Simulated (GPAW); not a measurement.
# Collinear magnetic orders of GdIn3 with GPAW

Wanted: the moments of GdIn3 and the energy of each order that was tried.

Method: PBE with U = 6 eV on Gd f; plane waves with GPAW's PAW setups, scalar-relativistic, in GPAW 26.7.0.

**1. The structure**

Symmetry: Pm-3m, No. 221, cubic system. Conventional cell: a = 4.639 Å, b = 4.639 Å, c = 4.639 Å, α = 90.00°, β = 90.00°, γ = 90.00°. Gd has 12 In at 3.28 Å nearest. Nearest to In lie 4 Gd at 3.28 Å and 8 In at 3.28 Å. Farther neighbours are not listed.

Coordinates:

```cif
data_structure
_symmetry_space_group_name_H-M 'Pm-3m'
_symmetry_Int_Tables_number 221
_cell_length_a 4.6393
_cell_length_b 4.6393
_cell_length_c 4.6393
_cell_angle_alpha 90.000
_cell_angle_beta 90.000
_cell_angle_gamma 90.000
_cell_volume 99.85
loop_
_atom_site_label
_atom_site_type_symbol
_atom_site_symmetry_multiplicity
_atom_site_Wyckoff_symbol
_atom_site_fract_x
_atom_site_fract_y
_atom_site_fract_z
_atom_site_occupancy
Gd1 Gd 1 a 0.00000 0.00000 0.00000 1
In1 In 3 c 0.50000 0.00000 0.50000 1
```

The cell comes from a database of computed structures and need not be the stable phase.

**2. Run 1 (ferro +)**

Parallel moments need no larger cell; this start tests for a ferromagnetic state only. A Hubbard term is added for the open shell, at a value in common use.

Contents of order1.py:

```python
import json
import numpy as np
from ase import Atoms
from ase.parallel import paropen, parprint
from gpaw import GPAW

atoms = Atoms(['Gd', 'In', 'In', 'In'],
    cell=[[4.63934027, 0.0, 0.0],
         [0.0, 4.63934027, 0.0],
         [0.0, 0.0, 4.63934027]],
    scaled_positions=[[0.0, 0.0, 0.0],
         [0.5, 0.0, 0.5],
         [0.0, 0.5, 0.5],
         [0.5, 0.5, 0.0]],
    pbc=True,
    magmoms=[7.0, 0.0, 0.0, 0.0])
atoms.calc = GPAW(mode={'name': 'pw', 'ecut': 700},
    xc='PBE',
    kpts={'size': (8, 8, 8), 'gamma': True},
    occupations={'name': 'fermi-dirac', 'width': 0.05},
    convergence={'density': 1e-05, 'energy': 1e-05},
    maxiter=200,
    setups={'Gd': ':f,6.0'},
    symmetry={'tolerance': 1e-4},
    txt='order1.txt')
e = atoms.get_potential_energy(force_consistent=True)
res = {'free_energy': e, 'energy_sigma0': atoms.get_potential_energy(), 'fermi_energy': atoms.calc.get_fermi_level()}
res['moments'] = atoms.get_magnetic_moments().tolist()
res['total'] = atoms.get_magnetic_moment()
parprint('site moments (muB):', np.round(res['moments'], 3))
parprint(f"total moment: {res['total']:.3f} muB")
parprint(f'free energy: {e:.6f} eV')
atoms.calc.write('order1.gpw')
with paropen('results.json', 'w') as f:
    json.dump(res, f)
```

The run is started by

```console
$ OMP_NUM_THREADS=1 mpirun -n 4 gpaw python order1.py > order1.log
```

The log of the run:

```text
site moments (muB): [ 6.991 -0.01  -0.01  -0.01 ]
total moment: 7.140 muB
free energy: -23.777659 eV

--- order1.txt ---
Input parameters:
  mode=PW(ecut=700),
  convergence={'density': 1e-05, 'energy': 1e-05},
  kpts=MonkhorstPack(size=(8, 8, 8), gamma=True),
  maxiter=200,
  occupations=Occupations(name='fermi-dirac', width=0.05),
  setups={'Gd': ':f,6.0'},
  symmetry=Symmetry(tolerance=0.0001),
  xc=XC(name='PBE')

Diagonalizing LCAO Hamiltonian
Converting LCAO to pw mode
    .----------.
   /|          |
  / |          |
 *  |          |
 |  |          |
 | In          |
 |  .--In------.
 | /    In    /
 |/          /
 Gd---------*

Atoms  # Å, Bohr magnetons
|   | symbol |        x |        y |        z |    initial magnetic moments |
|---|--------|----------|----------|----------|-----------------------------|
| 0 |     Gd | 0.000000 | 0.000000 | 0.000000 | ( 0.0000,  0.0000,  7.0000) |
| 1 |     In | 2.319670 | 0.000000 | 2.319670 | ( 0.0000,  0.0000,  0.0000) |
| 2 |     In | 0.000000 | 2.319670 | 2.319670 | ( 0.0000,  0.0000,  0.0000) |
| 3 |     In | 2.319670 | 2.319670 | 0.000000 | ( 0.0000,  0.0000,  0.0000) |

Unit cell  # Å
| periodic |        x |        y |        z |  lengths |    angles |
|----------|----------|----------|----------|----------|-----------|
|      yes | 4.639340 | 0.000000 | 0.000000 | 4.639340 | 90.000000 |
|      yes | 0.000000 | 4.639340 | 0.000000 | 4.639340 | 90.000000 |
|      yes | 0.000000 | 0.000000 | 4.639340 | 4.639340 | 90.000000 |

Number of symmetries: 48

BZ-sampling:
  Number of BZ points: 512
  Number of IBZ points: 35

  Monkhorst-Pack size: [8, 8, 8]
  Monkhorst-Pack shift: [0.0625, 0.0625, 0.0625]

K-points  # in reciprocal-cell coordinates
|     |                                coordinates |     weight |
|-----|--------------------------------------------|------------|
|   0 | (  0.00000000,   0.00000000,   0.00000000) | 0.00195312 |
|   1 | (  0.12500000,   0.00000000,   0.00000000) | 0.01171875 |
|   2 | (  0.12500000,   0.12500000,   0.00000000) | 0.02343750 |
|   3 | (  0.12500000,   0.12500000,   0.12500000) | 0.01562500 |
|   4 | (  0.25000000,   0.00000000,   0.00000000) | 0.01171875 |
|   5 | (  0.25000000,   0.12500000,   0.00000000) | 0.04687500 |
|   6 | (  0.25000000,   0.12500000,   0.12500000) | 0.04687500 |
|   7 | (  0.25000000,   0.25000000,   0.00000000) | 0.02343750 |
|   8 | (  0.25000000,   0.25000000,   0.12500000) | 0.04687500 |
|   9 | (  0.25000000,   0.25000000,   0.25000000) | 0.01562500 |
| ... |                                            |            |
|  34 | (  0.50000000,   0.50000000,   0.50000000) | 0.00195312 |

Plane wave coefficients: 4224
Cutoff: 700.0 eV

Spin-components: 2 (collinear spins)
Bands:           43
Projectors:      26
Spin-degeneracy: 1
Datatype:        complex128

Parallelization:
  kpt:    4
  domain: 1
  band:   1

Density:
  Valence electrons: 57.0
  Components: 2
  Grid points: [30 30 30]
  Charge: 0.0  # |e|

Potential:
  Grid points: [30 30 30]

species:
  Gd:
    name:    Gadolinium
    Z:       64.0
    valence: 18
    core:    46
    charge:  0.0  # [|e|]
    Hubbard: {U: 6.0,  # eV
              l: 3,
              scale: True}
    compensation charges:
      type: gauss
      rc: 0.35  # [Å]
      lmax: 2
    cutoffs:
      filter: 1.17  # [Å]
      core: 1.83  # [Å]
    projectors
    | kind |    occ | energy [eV] | rcut [Å] |
    |------|--------|-------------|----------|
    |   5s |  2.000 |     -49.740 |    1.164 |
    |   6s |  2.000 |      -4.126 |    1.164 |
    |   5p |  6.000 |     -27.264 |    1.164 |
    |   6p |  0.000 |      -1.333 |    1.164 |
    |   5d |  1.000 |      -2.532 |    1.164 |
    |   4f |  7.000 |      -8.689 |    1.164 |
    |    d |        |      24.679 |    1.164 |
    |    f |        |      18.522 |    1.164 |

    Using partial waves for Gd as LCAO basis

  In:
    name:    Indium
    Z:       49.0
    valence: 13
    core:    36
    charge:  0.0  # [|e|]
    compensation charges:
      type: gauss
      rc: 0.36  # [Å]
      lmax: 2
    cutoffs:
      filter: 2.09  # [Å]
      core: 2.48  # [Å]
    projectors
    | kind |    occ | energy [eV] | rcut [Å] |
    |------|--------|-------------|----------|
    |   5s |  2.000 |      -8.203 |    1.185 |
    |   5p |  1.000 |      -2.521 |    1.244 |
    |   4d | 10.000 |     -18.629 |    1.148 |
    |    s |        |      19.008 |    1.185 |
    |    p |        |      24.691 |    1.244 |
    |    d |        |       8.583 |    1.148 |

    Using partial waves for In as LCAO basis

Reference energy: -786627.832906  # eV

eigensolver:
  PPCG
  Converge bands: occupied
  niter=2

density mixing:
  MSR1-Mixer
  Pratt-step length: 0.05
  Maximum mixing coefficient: 0.75
  Old densities: 10
  SVD Regularization: 0.005
  Good broyden scale: 1.0
  Trust region scale: 1.0
  Backstep threshold: 4.0
  History deletion threshold: 6.0
  Fourier metric: weight=20.0, sigma=0.015

occupation numbers:
  Fermi-Dirac:
    width: 0.0500  # eV

poisson solver:
  ecut: 5600.0  # eV

xc functional:
  name: PBE with 2 nearest neighbor stencil

convergence criteria:
- Maximum integral of absolute [dens]ity change: 1e-05 electrons / valence electron
- Maximum [total energy] change in last 3 cyles: 1e-05 eV / valence electron
- Maximum integral of absolute [eigenst]ate change: 4e-08 eV^2 / valence electron
maximum number of iterations: 200

SCF iterations
|iter     |      energy | eigst |  dens |  magmom |
|---------|-------------|-------|-------|---------|
|iter:   1|       0s |  -29.116629 | +0.46 |       |  +6.9999|
|iter:   2|       6s |  -26.781253 | -1.05 | -1.06 |  +6.9742|
|iter:   3|      12s |  -25.092910 | -1.28 | -1.22 |  +7.0256|
|iter:   4|      18s |  -23.804193 | -1.06 | -1.32 |  +7.1162|
|iter:   5|      24s |  -23.993535 | -1.30 | -1.54 |  +7.1945|
|iter:   6|      29s |  -23.910759 | -2.99 | -1.65 |  +7.1630|
|iter:   7|      35s |  -23.805648 | -2.72 | -1.79 |  +7.1294|
|iter:   8|      41s |  -23.785867 | -3.45 | -2.02 |  +7.1224|
|iter:   9|      47s |  -23.774813 | -3.57 | -2.24 |  +7.1184|
|iter:  10|      53s |  -23.772622 | -4.25 | -2.60 |  +7.1211|
|iter:  11|      59s |  -23.771078 | -4.03 | -2.79 |  +7.1306|
|iter:  12|      65s |  -23.771055 | -4.98 | -3.52 |  +7.1361|
|iter:  13|      71s |  -23.771057c| -6.63 | -4.03 |  +7.1387|
|iter:  14|      77s |  -23.771057c| -7.69c| -4.49 |  +7.1401|
|iter:  15|      80s |  -23.771057c| -8.14c| -5.10c|  +7.1402|

Converged in 15 steps
Energy contributions relative to reference atoms: (reference = -786627.832906)

Energy contributions:
  Kinetic:          70.366890
  Coulomb:         -61.705839
  Zero:              0.017119
  External:          0.000000
  Xc:              -32.442624
  Entropy:          -0.013203
  Spinorbit:         0.000000
  ----------------------------
  Free energy:     -23.777659
  Extrapolated:    -23.771057

dipole moment: (-41.594257, -41.594257, -41.594257)  # |e|*Ang

Total magnetic moment: (0.000000, 0.000000, 7.140160)

Local magnetic moments
|        x |        y |         z |
|----------|----------|-----------|
| 0.000000 | 0.000000 |  6.991493 |  # Gd   0
| 0.000000 | 0.000000 | -0.010010 |  # In   1
| 0.000000 | 0.000000 | -0.010010 |  # In   2
| 0.000000 | 0.000000 | -0.010010 |  # In   3

Fermi level: 8.654
Eigenvalues  # (at kpt = [0.000, 0.000, 0.000])
| band index |      eig [eV] | occ [0-1] |      eig [eV] | occ [0-1] |
|------------|---------------|-----------|---------------|-----------|
|          0 |       -36.866 |     1.000 |       -33.691 |     1.000 |
|        ... |               |           |               |           |
|         21 |         0.687 |     1.000 |         5.824 |     1.000 |
|         22 |         0.687 |     1.000 |         7.235 |     1.000 |
|         23 |         0.692 |     1.000 |         7.235 |     1.000 |
|         24 |         0.692 |     1.000 |         7.235 |     1.000 |
|         25 |         0.692 |     1.000 |        11.229 |     0.000 |
|         26 |         0.700 |     1.000 |        11.229 |     0.000 |
|         27 |         5.710 |     1.000 |        11.229 |     0.000 |
|         28 |         5.710 |     1.000 |        11.297 |     0.000 |
|         29 |         7.209 |     1.000 |        11.297 |     0.000 |
|         30 |         7.209 |     1.000 |        11.297 |     0.000 |
|         31 |         7.209 |     1.000 |        11.605 |     0.000 |
|         32 |        10.454 |     0.000 |        11.916 |     0.000 |
|         33 |        10.454 |     0.000 |        12.047 |     0.000 |
|         34 |        10.454 |     0.000 |        12.047 |     0.000 |
|         35 |        11.371 |     0.000 |        12.047 |     0.000 |
|        ... |               |           |               |           |
|         42 |        15.544 |     0.000 |        15.707 |     0.000 |

No gap
No difference between direct/indirect transitions
```

The job ended after 92 s (4 MPI ranks of Arm Neoverse V1, shared host; peak memory 1.2 GiB; 6.1 min of CPU time).

Spin moment in the augmentation sphere by atom:

```csv
atom,spin moment in the augmentation sphere (μB)
Gd1,6.99
In2,-0.01
In3,-0.01
In4,-0.01
```

This step gave:

```yaml
magnetization: 7.140 μB
final_state: ferromagnetic
```

After 15 cycles the largest moment stands at 6.99 μB.

**3. Order 2, typed as antiferro q=(1/2,1/2,1/2) +-**

Reversing part of the moments tests the sign of the couplings between them.

This order needs a doubled cell of 8 atoms. Its mesh is chosen so that both cells sample the same points.

Contents of order2.py:

```python
import json
import numpy as np
from ase import Atoms
from ase.parallel import paropen, parprint
from gpaw import GPAW

atoms = Atoms(['Gd', 'Gd', 'In', 'In', 'In', 'In', 'In', 'In'],
    cell=[[9.27868054, 0.0, 0.0],
         [4.63934027, 4.63934027, 0.0],
         [4.63934027, 0.0, 4.63934027]],
    scaled_positions=[[0.0, 0.0, 0.0],
         [0.5, 0.0, 0.0],
         [0.0, 0.0, 0.5],
         [0.5, 0.0, 0.5],
         [0.5, 0.5, 0.5],
         [0.0, 0.5, 0.5],
         [0.0, 0.5, 0.0],
         [0.5, 0.5, 0.0]],
    pbc=True,
    magmoms=[7.0, -7.0, 0.0, 0.0, 0.0, 0.0, 0.0, 0.0])
atoms.calc = GPAW(mode={'name': 'pw', 'ecut': 700},
    xc='PBE',
    kpts={'size': (4, 8, 8), 'gamma': True},
    occupations={'name': 'fermi-dirac', 'width': 0.05},
    convergence={'density': 1e-05, 'energy': 1e-05},
    maxiter=200,
    setups={'Gd': ':f,6.0'},
    symmetry={'tolerance': 1e-4},
    txt='order2.txt')
e = atoms.get_potential_energy(force_consistent=True)
res = {'free_energy': e, 'energy_sigma0': atoms.get_potential_energy(), 'fermi_energy': atoms.calc.get_fermi_level()}
res['moments'] = atoms.get_magnetic_moments().tolist()
res['total'] = atoms.get_magnetic_moment()
parprint('site moments (muB):', np.round(res['moments'], 3))
parprint(f"total moment: {res['total']:.3f} muB")
parprint(f'free energy: {e:.6f} eV')
atoms.calc.write('order2.gpw')
with paropen('results.json', 'w') as f:
    json.dump(res, f)
```

The run is started by

```console
$ OMP_NUM_THREADS=1 mpirun -n 4 gpaw python order2.py > order2.log
```

The log of the run:

```text
UserWarning: Initial realspace grid (60,42,42) inconsistent with symmetries.
UserWarning: Initial realspace grid (60,42,42) inconsistent with symmetries.
UserWarning: Initial realspace grid (60,42,42) inconsistent with symmetries.
UserWarning: Initial realspace grid (60,42,42) inconsistent with symmetries.
UserWarning: Using symmetrized grid: (60,60,60).

UserWarning: Using symmetrized grid: (60,60,60).

UserWarning: Using symmetrized grid: (60,60,60).

UserWarning: Using symmetrized grid: (60,60,60).

site moments (muB): [ 7.001 -7.001  0.     0.     0.     0.     0.     0.   ]
total moment: 0.000 muB
free energy: -47.564801 eV

--- order2.txt ---
Input parameters:
  mode=PW(ecut=700),
  convergence={'density': 1e-05, 'energy': 1e-05},
  kpts=MonkhorstPack(size=(4, 8, 8), gamma=True),
  maxiter=200,
  occupations=Occupations(name='fermi-dirac', width=0.05),
  setups={'Gd': ':f,6.0'},
  symmetry=Symmetry(tolerance=0.0001),
  xc=XC(name='PBE')

Diagonalizing LCAO Hamiltonian
Converting LCAO to pw mode

                    In          In
             In          In

              In          In
       Gd          Gd

Atoms  # Å, Bohr magnetons
|   | symbol |        x |        y |        z |    initial magnetic moments |
|---|--------|----------|----------|----------|-----------------------------|
| 0 |     Gd | 0.000000 | 0.000000 | 0.000000 | ( 0.0000,  0.0000,  7.0000) |
| 1 |     Gd | 4.639340 | 0.000000 | 0.000000 | ( 0.0000,  0.0000, -7.0000) |
| 2 |     In | 2.319670 | 0.000000 | 2.319670 | ( 0.0000,  0.0000,  0.0000) |
| 3 |     In | 6.959010 | 0.000000 | 2.319670 | ( 0.0000,  0.0000,  0.0000) |
| 4 |     In | 9.278681 | 2.319670 | 2.319670 | ( 0.0000,  0.0000,  0.0000) |
| 5 |     In | 4.639340 | 2.319670 | 2.319670 | ( 0.0000,  0.0000,  0.0000) |
| 6 |     In | 2.319670 | 2.319670 | 0.000000 | ( 0.0000,  0.0000,  0.0000) |
| 7 |     In | 6.959010 | 2.319670 | 0.000000 | ( 0.0000,  0.0000,  0.0000) |

Unit cell  # Å
| periodic |        x |        y |        z |  lengths |    angles |
|----------|----------|----------|----------|----------|-----------|
|      yes | 9.278681 | 0.000000 | 0.000000 | 9.278681 | 60.000000 |
|      yes | 4.639340 | 4.639340 | 0.000000 | 6.561018 | 45.000000 |
|      yes | 4.639340 | 0.000000 | 4.639340 | 6.561018 | 45.000000 |

Number of symmetries: 16

BZ-sampling:
  Number of BZ points: 256
  Number of IBZ points: 39

  Monkhorst-Pack size: [4, 8, 8]
  Monkhorst-Pack shift: [0.125, 0.0625, 0.0625]

Plane wave coefficients: 8424
Cutoff: 700.0 eV

Spin-components: 2 (collinear spins)
Bands:           73
Projectors:      52
Spin-degeneracy: 1
Datatype:        complex128

Parallelization:
  kpt:    4
  domain: 1
  band:   1

Density:
  Valence electrons: 114.0
  Components: 2
  Grid points: [60 60 60]
  Charge: 0.0  # |e|

Potential:
  Grid points: [60 60 60]

[... setups left out ...]
Reference energy: -1573255.665811  # eV

eigensolver:
  PPCG
  Converge bands: occupied
  niter=2

density mixing:
  MSR1-Mixer
  Pratt-step length: 0.05
  Maximum mixing coefficient: 0.75
  Old densities: 10
  SVD Regularization: 0.005
  Good broyden scale: 1.0
  Trust region scale: 1.0
  Backstep threshold: 4.0
  History deletion threshold: 6.0
  Fourier metric: weight=20.0, sigma=0.015

occupation numbers:
  Fermi-Dirac:
    width: 0.0500  # eV

poisson solver:
  ecut: 5600.0  # eV

xc functional:
  name: PBE with 2 nearest neighbor stencil

convergence criteria:
- Maximum integral of absolute [dens]ity change: 1e-05 electrons / valence electron
- Maximum [total energy] change in last 3 cyles: 1e-05 eV / valence electron
- Maximum integral of absolute [eigenst]ate change: 4e-08 eV^2 / valence electron
maximum number of iterations: 200

SCF iterations
|iter     |      energy | eigst |  dens |  magmom |
|---------|-------------|-------|-------|---------|
|iter:   1|       0s |  -58.230377 | +1.02 |       |  +0.0000|
|iter:   2|      61s |  -53.347877 | -0.34 | -1.04 |  +0.0000|
|iter:   3|     122s |  -50.337138 | -0.68 | -1.23 |  -0.0000|
|iter:   4|     182s |  -47.570329 | -0.20 | -1.33 |  -0.0000|
|iter:   5|     241s |  -48.200957 | -0.24 | -1.58 |  -0.0000|
|iter:   6|     300s |  -47.956387 | -1.65 | -1.65 |  +0.0000|
|iter:   7|     360s |  -47.626517 | -1.48 | -1.77 |  +0.0000|
|iter:   8|     420s |  -47.606429 | -2.85 | -2.01 |  +0.0000|
|iter:   9|     480s |  -47.548602 | -2.09 | -2.12 |  +0.0000|
|iter:  10|     539s |  -47.555398 | -3.26 | -2.64 |  -0.0000|
|iter:  11|     599s |  -47.553741 | -3.66 | -2.77 |  -0.0000|
|iter:  12|     658s |  -47.552874 | -3.51 | -3.14 |  -0.0000|
|iter:  13|     717s |  -47.552888c| -4.79 | -4.05 |  +0.0000|
|iter:  14|     776s |  -47.552889c| -5.73 | -4.41 |  -0.0000|
|iter:  15|     836s |  -47.552889c| -6.48 | -4.86 |  +0.0000|
|iter:  16|     896s |  -47.552889c| -7.16 | -5.48c|  -0.0000|
|iter:  17|     930s |  -47.552889c| -7.66c| -5.70c|  +0.0000|

Converged in 17 steps
Energy contributions relative to reference atoms: (reference = -1573255.665811)

Energy contributions:
  Kinetic:         140.432472
  Coulomb:        -123.118892
  Zero:              0.040809
  External:          0.000000
  Xc:              -64.895366
  Entropy:          -0.023824
  Spinorbit:         0.000000
  ----------------------------
  Free energy:     -47.564801
  Extrapolated:    -47.552889

dipole moment: (-312.232488, -83.189673, -83.189673)  # |e|*Ang

Total magnetic moment: (0.000000, 0.000000, 0.000000)

Local magnetic moments
|        x |        y |         z |
|----------|----------|-----------|
| 0.000000 | 0.000000 |  7.001063 |  # Gd   0
| 0.000000 | 0.000000 | -7.001063 |  # Gd   1
| 0.000000 | 0.000000 |  0.000000 |  # In   2
| 0.000000 | 0.000000 |  0.000000 |  # In   3
| 0.000000 | 0.000000 |  0.000000 |  # In   4
| 0.000000 | 0.000000 |  0.000000 |  # In   5
| 0.000000 | 0.000000 |  0.000000 |  # In   6
| 0.000000 | 0.000000 |  0.000000 |  # In   7

Fermi level: 8.640
Eigenvalues  # (at kpt = [0.000, 0.000, 0.000])
| band index |      eig [eV] | occ [0-1] |      eig [eV] | occ [0-1] |
|------------|---------------|-----------|---------------|-----------|
|          0 |       -36.866 |     1.000 |       -36.866 |     1.000 |
|        ... |               |           |               |           |
|         50 |         5.765 |     1.000 |         5.765 |     1.000 |
|         51 |         5.765 |     1.000 |         5.765 |     1.000 |
|         52 |         6.521 |     1.000 |         6.521 |     1.000 |
|         53 |         6.521 |     1.000 |         6.521 |     1.000 |
|         54 |         6.521 |     1.000 |         6.521 |     1.000 |
|         55 |         7.232 |     1.000 |         7.232 |     1.000 |
|         56 |         7.232 |     1.000 |         7.232 |     1.000 |
|         57 |         7.232 |     1.000 |         7.232 |     1.000 |
|         58 |        10.657 |     0.000 |        10.657 |     0.000 |
|         59 |        10.780 |     0.000 |        10.780 |     0.000 |
|         60 |        10.780 |     0.000 |        10.780 |     0.000 |
|         61 |        11.513 |     0.000 |        11.513 |     0.000 |
|         62 |        11.513 |     0.000 |        11.513 |     0.000 |
|         63 |        11.513 |     0.000 |        11.513 |     0.000 |
|         64 |        11.539 |     0.000 |        11.539 |     0.000 |
|         65 |        11.674 |     0.000 |        11.674 |     0.000 |
|        ... |               |           |               |           |
|         72 |        13.043 |     0.000 |        13.043 |     0.000 |

No gap
No difference between direct/indirect transitions
```

Wall time 17 min (4 MPI ranks); peak memory 4.2 GiB; 69 min of CPU time.

Spin moment in the augmentation sphere by atom:

```
atom  spin moment in the augmentation sphere (μB)
 Gd1                                         7.00
 Gd2                                        -7.00
 In3                                         0.00
 In4                                         0.00
 In5                                         0.00
 In6                                         0.00
 In7                                         0.00
 In8                                         0.00
```

Numbers from this step:

```
magnetization : 0 μB
final state   : antiferromagnetic
```

It lies 4.74 meV a seeded atom under the first start, and its largest moment is 7.00 μB against 6.99 μB.

(Part 1 of 2 ends here.)

[Logs and program files are shortened in this print: banners, set-up blocks, solver, clock and traceback lines can be left out without a mark of their own.]

[Logs are printed without paths, hosts, clocks, repeated set-up lines and the standing remarks that a program may print on its own settings, such as how far it seeks lower states.]

[Hosts, paths, dates, database ids (printed as entryN), source tags and the programs' standing remarks are cut or masked in the printed files.]

[Where a cell is said to come from a database of computed structures, the database is the Materials Project.]
